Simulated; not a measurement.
# ZrO2 (Pca2_1): V_O (site 1), q = 0

Wanted: the geometry of V_O (site 1) at charge 0 in ZrO2 (Pca2_1), and the states that it brings. We take a cell of 144 host atoms with 1 O taken out.

Program: an electronic-structure code. Level of theory: plane-wave PAW DFT, PBEsol and PBE0; relaxation and single points of a defect supercell. Results are calculated unless marked as measured.

This is a report of a sequence of runs, with most program output left out.

## (1) The structure

The cell holds 143 atoms: 48 Zr and 95 O. Its edges and angles: a = 10.513 Å, b = 11.386 Å, c = 15.211 Å, α = 90.0°, β = 90.0°, γ = 62.5°. It derives from ZrO2 (space group Pca2_1). Nearest the centre at fractional (0.451, 0.465, 0.536): Zr28 at 2.03 Å, Zr26 at 2.15 Å, Zr102 at 2.15 Å, O104 at 2.53 Å, O108 at 2.72 Å, O36 at 2.72 Å, O110 at 2.81 Å, O41 at 2.82 Å.

The host's dielectric constants go in as inputs: (5.42, 5.73, 5.43) for the electrons alone, (22.57, 28.82, 27.19) with the ions, computed on the host (DFPT, PBEsol).

The cell's shortest repeat is 10.5 Å.

## (2) Geometry, PBEsol

Each atom starts 0.05 Å or so off its site in a random direction. Forces are taken at the zone centre alone.

q0.relax/input.yaml

```yaml
crystal:
  lattice:
    - [5.25657752, 0.0, 0.0]
    - [5.25657752, 10.10017554, 0.0]
    - [0.0, 0.0, 5.07048323]
  atoms:
    - { symbol: Zr, position: [0.164979, 0.866385, 0.747311] }
    - { symbol: Zr, position: [0.664979, 0.366385, 0.747311] }
    - { symbol: Zr, position: [0.39775, 0.133615, 0.747311] }
    - { symbol: Zr, position: [0.89775, 0.633615, 0.747311] }
    - { symbol: Zr, position: [0.335021, 0.633615, 0.247311] }
    - { symbol: Zr, position: [0.835021, 0.133615, 0.247311] }
    - { symbol: Zr, position: [0.10225, 0.366385, 0.247311] }
    - { symbol: Zr, position: [0.60225, 0.866385, 0.247311] }
    - { symbol: O, position: [0.001185, 0.230892, 0.500001] }
    - { symbol: O, position: [0.501185, 0.730892, 0.500001] }
    - { symbol: O, position: [0.402222, 0.964963, 0.608688] }
    - { symbol: O, position: [0.902222, 0.464963, 0.608688] }
    - { symbol: O, position: [0.332149, 0.535037, 0.608688] }
    - { symbol: O, position: [0.832149, 0.035037, 0.608688] }
    - { symbol: O, position: [0.462969, 0.269108, 0.500001] }
    - { symbol: O, position: [0.962969, 0.769108, 0.500001] }
    - { symbol: O, position: [0.167851, 0.964963, 0.108688] }
    - { symbol: O, position: [0.667851, 0.464963, 0.108688] }
    - { symbol: O, position: [0.498815, 0.269108, 1.0e-06] }
    - { symbol: O, position: [0.998815, 0.769108, 1.0e-06] }
    - { symbol: O, position: [0.097778, 0.535037, 0.108688] }
    - { symbol: O, position: [0.597778, 0.035037, 0.108688] }
    - { symbol: O, position: [0.037031, 0.230892, 1.0e-06] }
    - { symbol: O, position: [0.537031, 0.730892, 1.0e-06] }
  supercell: [2, 1, 3]
  defects: [{ vacancy: 35 }]
basis:
  ecutwfc: 420
  xc_grid: 2
hamiltonian:
  xc: pbesol
kpoints:
  mp_grid: { grid: [1, 1, 1] }
scf:
  occupations: { method: fixed }
  max_iter: 60
output:
  forces: true
  charged_corrections:
    epsilon: [5.42, 5.73, 5.43]
    static_epsilon: [22.57, 28.82, 27.19]
    defect_position: [0.449356, 0.46632, 0.53537]
relax:
  f_tol: 0.02
  max_steps: 60
  random_displacement: { amplitude: 0.05, seed: 8597 }
checkpoint:
  write: "../q0.relax.run"
  compress: false
  write_wavefunctions: true
  write_every: 100000
```

Launch:

```bash
> dft run input.yaml --threads 32 --pin off --max-ram 131891MiB --backend cuda --events-out ev --progress --plain --runs-dir out
```

The job ended after 7.5 s (1 × NVIDIA GB200 with 32 threads of Arm Neoverse V2, shared host; peak memory 1.9 GiB).

Relaxation path:

| step | energy less that of the first step (eV) | largest force component (eV/Å) |
| --- | --- | --- |
| 1 | 0.0000 | 1.9019 |
| 2 | -1.9788 | 0.8887 |
| 3 | -2.7926 | 0.1454 |
| 4 | -2.8046 | 0.1520 |
| 5 | -2.8045 | 0.1324 |
| 6 | -2.8046 | 0.1521 |
| 7 | -2.8045 | 0.1326 |
| 8 | -2.8108 | 0.0181 |

Relaxation steps 5, 7 were tried and not accepted.

The atoms that moved most (Å, from the sites as typed, ahead of the random displacement, the mean shift of all atoms taken out):

| atom | dx | dy | dz | length |
| --- | --- | --- | --- | --- |
| O108 | -0.078 | -0.042 | -0.030 | 0.094 |
| O104 | -0.001 | 0.089 | -0.009 | 0.089 |
| O36 | 0.048 | 0.001 | 0.019 | 0.052 |
| Zr29 | 0.036 | -0.027 | 0.017 | 0.048 |
| Zr126 | -0.009 | 0.005 | -0.044 | 0.045 |
| O142 | -0.029 | -0.034 | 0.002 | 0.045 |
| Zr26 | -0.024 | -0.002 | 0.031 | 0.039 |
| O34 | 0.024 | -0.023 | 0.019 | 0.039 |

The largest force component ends at 0.0181 eV/Å, within the tolerance of 0.02 eV/Å. The energy fell by 2.81 eV, counted from the randomly displaced start.

The atoms nearest to the centre after the run:

| atom | distance (Å) |
| --- | --- |
| Zr28 | 2.052 |
| Zr26 | 2.172 |
| Zr102 | 2.179 |
| O104 | 2.446 |
| O108 | 2.641 |
| O36 | 2.671 |
| O34 | 2.801 |
| O41 | 2.811 |
| O110 | 2.816 |
| O65 | 2.835 |

## (3) Single point

The energy is taken again at one point at (¼, ¼, ¼), on the same structure. This run also reports how far each state near the gap is spread.

The sampling is now one point at (¼, ¼, ¼).

q0.semi/input.yaml

```yaml
crystal:
  checkpoint: "../q0.relax.run"
  host: checkpoint
basis:
  ecutwfc: 420
  xc_grid: 2
hamiltonian:
  xc: pbesol
kpoints:
  mp_grid: { grid: [1, 1, 1], shift: [0.25, 0.25, 0.25] }
scf:
  occupations: { method: fixed }
  max_iter: 60
output:
  forces: true
  charged_corrections:
    epsilon: [5.42, 5.73, 5.43]
    static_epsilon: [22.57, 28.82, 27.19]
    defect_position: [0.449356, 0.46632, 0.53537]
  eigenvalues: true
  eigenstates: { localisation: true }
checkpoint:
  read: "../q0.relax.run"
  write: "../q0.semi.run"
  compress: false
  write_wavefunctions: false
  write_every: 100000
```

Elapsed: 4 s, on 1 × NVIDIA GB200 with 32 threads; peak memory 2 GiB.

Under PBEsol at one point at (¼, ¼, ¼) the largest force component on this structure is 0.04 eV/Å.

States next to the filling edge at the first k-point, on the run's own zero (eigenstates.tsv). The participation number counts the atoms that a state is spread over, of 143; bands count from 0.

| spin | band | energy (eV) | occupation | participation | largest share on | share |
| --- | --- | --- | --- | --- | --- | --- |
| both | 567 | 10.887 | 2.00 | 52.6 | O12 | 0.04 |
| both | 568 | 10.909 | 2.00 | 49.0 | O59 | 0.05 |
| both | 569 | 10.928 | 2.00 | 50.0 | O130 | 0.05 |
| both | 570 | 11.003 | 2.00 | 46.8 | O92 | 0.04 |
| both | 571 | 11.031 | 2.00 | 51.6 | O93 | 0.04 |
| both | 572 | 13.879 | 2.00 | 9.7 | Zr28 | 0.20 |
| both | 573 | 14.963 | 0.00 | 35.0 | Zr28 | 0.08 |
| both | 574 | 15.048 | 0.00 | 88.4 | Zr97 | 0.03 |
| both | 575 | 15.087 | 0.00 | 75.0 | Zr25 | 0.04 |
| both | 576 | 15.107 | 0.00 | 68.1 | Zr28 | 0.06 |
| both | 577 | 15.120 | 0.00 | 83.5 | Zr55 | 0.02 |

Under PBEsol at one point at (¼, ¼, ¼), the highest filled state is spread over 10 of 143 atoms, and the lowest empty one, 1.08 eV above it, is spread over 35 of 143 atoms.

## (4) Relaxation, PBE0

A change of functional changes the forces, most of all where a carrier localises, so the structure is relaxed again under PBE0.

The sampling is now the zone centre alone.

q0.hrelax/input.yaml

```yaml
crystal:
  checkpoint: "../q0.relax.run"
  host: checkpoint
basis:
  ecutwfc: 420
  xc_grid: 2
hamiltonian:
  xc: pbe0
kpoints:
  mp_grid: { grid: [1, 1, 1] }
scf:
  occupations: { method: fixed }
  max_iter: 60
output:
  forces: true
  charged_corrections:
    epsilon: [5.42, 5.73, 5.43]
    static_epsilon: [22.57, 28.82, 27.19]
    defect_position: [0.449356, 0.46632, 0.53537]
relax:
  f_tol: 0.03
  max_steps: 40
  escape_saddle: false
checkpoint:
  read: "../q0.relax.run"
  write: "../q0.hrelax.run"
  compress: false
  write_wavefunctions: true
  write_every: 100000
```

The job ended after 47 s (1 × NVIDIA GB200 with 32 threads; peak memory 3.3 GiB; 3.5 min of CPU time).

The steps of the relaxation:

| step | energy less that of the first step (eV) | largest force component (eV/Å) |
| --- | --- | --- |
| 1 | 0.0000 | 0.2410 |
| 2 | -0.0321 | 0.1129 |
| 3 | -0.0459 | 0.0653 |
| 4 | 0.0188 | 0.3728 |
| 5 | -0.0601 | 0.0591 |
| 6 | -0.0613 | 0.0318 |
| 7 | -0.0613 | 0.0262 |

Relaxation step 4 was tried and not accepted.

The atoms that moved most (Å):

| atom | dx | dy | dz | length |
| --- | --- | --- | --- | --- |
| O65 | 0.023 | 0.020 | -0.024 | 0.039 |
| Zr102 | -0.004 | 0.018 | 0.027 | 0.033 |
| O140 | 0.010 | -0.023 | -0.021 | 0.032 |
| O142 | 0.021 | 0.024 | 0.000 | 0.032 |
| O36 | -0.023 | -0.011 | -0.016 | 0.030 |
| O136 | 0.014 | 0.019 | -0.016 | 0.029 |
| O116 | 0.014 | -0.014 | -0.020 | 0.028 |
| Zr28 | -0.016 | -0.023 | -0.002 | 0.028 |

The largest force component ends at 0.0262 eV/Å, within the tolerance of 0.03 eV/Å. The energy fell by 0.06 eV.

The atoms nearest to the centre after the run:

| atom | distance (Å) |
| --- | --- |
| Zr28 | 2.025 |
| Zr102 | 2.146 |
| Zr26 | 2.160 |
| O104 | 2.447 |
| O108 | 2.638 |
| O36 | 2.690 |
| O65 | 2.803 |
| O110 | 2.814 |
| O41 | 2.818 |
| O34 | 2.819 |

## (5) Levels and charges at this geometry

This run also reports how far each state near the gap is spread.

q0.hyb/input.yaml

```yaml
crystal:
  checkpoint: "../q0.hrelax.run"
  host: checkpoint
basis:
  ecutwfc: 420
  xc_grid: 2
hamiltonian:
  xc: pbe0
kpoints:
  mp_grid: { grid: [1, 1, 1] }
scf:
  occupations: { method: fixed }
  max_iter: 60
output:
  forces: true
  charged_corrections:
    epsilon: [5.42, 5.73, 5.43]
    static_epsilon: [22.57, 28.82, 27.19]
    defect_position: [0.449356, 0.46632, 0.53537]
  eigenvalues: true
  eigenstates: { localisation: true }
checkpoint:
  read: "../q0.hrelax.run"
  write: "../q0.hyb.run"
  compress: false
  write_wavefunctions: false
  write_every: 100000
```

Run time: 10 s. Hardware: 1 × NVIDIA GB200 with 32 threads; peak memory 3.3 GiB.

Under PBE0 at the zone centre alone, the highest filled state is spread over 8 of 143 atoms, and the lowest empty one, 2.80 eV above it, is spread over 23 of 143 atoms.

From the caveats of place-levels on the PBE0 run of this state at the zone centre alone, each cut to its opening words:

- charge 0: its only k-point is the zone centre, where a defect's energies can be off by tenths of an eV or more

## (6) What came out

* charge: 0
* total moment: none, the run has no spin polarisation
* energy gained in the first finished relaxation of this state as set up: 2.81 eV, from the randomly displaced start
* largest displacement from the ideal sites (PBE0): 0.10 Å, counted against the far atoms
* atoms nearest to the centre (PBE0): Zr 2.03, Zr 2.15, Zr 2.16, O 2.45, O 2.64, O 2.69 Å
* highest filled state at the first k-point (PBEsol, one point at (¼, ¼, ¼)): spread over 10 of 143 atoms
* lowest empty state at the first k-point (PBEsol, one point at (¼, ¼, ¼)): 1.08 eV above it, spread over 35 of 143 atoms
* highest filled state at the first k-point (PBE0, zone centre alone): spread over 8 of 143 atoms
* lowest empty state at the first k-point (PBE0, zone centre alone): 2.80 eV above it, spread over 23 of 143 atoms

In words: At charge 0 the cell relaxes by 2.81 eV from its start (a figure that depends in part on that start) in its first finished relaxation; after the last one (PBE0) atoms stand up to 0.10 Å from the ideal sites; at the first k-point (PBEsol, one point at (¼, ¼, ¼)) the highest filled state is spread over 10 of 143 atoms and the lowest empty one lies 1.08 eV above it. place-levels (PBE0) holds charge 0 at 0 μB, and puts (+1/0) at 4.47 eV and (0/−1) at 5.43 eV above the valence top, with a gap of 6.31 eV. The energy fell by 2.811 eV from the randomly displaced start; against the sites as typed, O108 ends farthest off, by 0.09 Å, once the mean shift is taken out. Under PBE0, from the first step to the last the energy fell by 0.061 eV, and the largest move was 0.039 Å (O65). Limits (PBE0 results): sampling at the zone centre alone can move energies of charged and open-shell states by tenths of an eV or more in cells of this size.

[Logs are printed without paths, hosts, clocks, repeated set-up lines and the standing remarks that a program may print on its own settings, such as how far it seeks lower states.]

[Hosts, paths, dates, database ids (printed as entryN), source tags and the programs' standing remarks are cut or masked in the printed files.]

[A defect's name tells the site on which it was built; relaxed atoms can leave that site.]

[For some hosts the program warned that the k-mesh of the response run may be too coarse for force constants and the static dielectric constant; such warnings are not shown here.]
